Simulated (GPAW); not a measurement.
```xyz
4
Lattice="4.633 0.000 0.000 -2.317 4.013 0.000 0.000 0.000 7.602" Properties=species:S:1:pos:R:3 pbc="T T T" subject="CdTe (P6_3mc): one start, several treatments of the self-energy" method="DFT, LDA, plane waves, PAW (and 1 further level or step)" program="GPAW 26.7.0" settings_of_one_run="cutoff 450 eV, GPAW PAW setups 1.2.1 data release, 3×3×2 k-mesh, nbands 330" notes="The cell and positions are those that the Materials Project relaxed with its own functionals (PBE, PBE+U or r2SCAN), kept fixed. This is not the form that CdTe usually takes at ambient conditions. Limits: no spin-orbit coupling. Bands and cutoff are finite, so the gap is not at the basis limit. The miss can reach some tenths of an eV and take either sign; the mesh is an error of its own. The 3×3×2 mesh is coarse for this cell, which bears on the long-range parts of exchange and screening." g0w0_godby_needs_plasmon_pole="1.317 eV" g0w0_full_frequency_hilbert_transform="1.271 eV" g0w0_multipole="1.274 eV" known_limits="not at the basis limit; no spin-orbit coupling; coarse k mesh"
Cd    0.000    2.675    0.003
Cd    2.317    1.338    3.804
Te    0.000    2.675    2.848
Te    2.317    1.338    6.649
```

Measured cost of this study's runs, whether or not they are used above (GPAW, LDA, CdTe, 4 atoms, k-mesh 3×3×2, cutoff 450 eV), on shared hosts:

| run | bands | screening cutoff | frequencies | hardware | wall time |
| --- | --- | --- | --- | --- | --- |
| states at fixed density | 330 | – | – | 6 MPI ranks of Arm Neoverse V2 | 30 s |
| G0W0 | 320 | 100 eV | plasmon pole | 8 MPI ranks of Arm Neoverse V2 | 56 s |
| G0W0 | 320 | 100 eV | full frequency | 8 MPI ranks of Arm Neoverse V2 | 2.1 min |
| G0W0 | 320 | 100 eV | – | 8 MPI ranks of Arm Neoverse V2 | 93 s |

Each time is that of one step. Some steps read the files of earlier runs, which need not all be listed here.

[Paths, hosts, dates, memory and timing lines, banners, echoed tables and standing remarks are left out of the program output.]

[Logs are printed without paths, hosts, clocks, repeated set-up lines and the standing remarks that a program may print on its own settings, such as how far it seeks lower states.]

[Runs of the session that timed out or met a known fault of the program may be left out.]

[Hosts, paths, dates, database ids (printed as entryN), source tags and the programs' standing remarks are cut or masked in the printed files.]
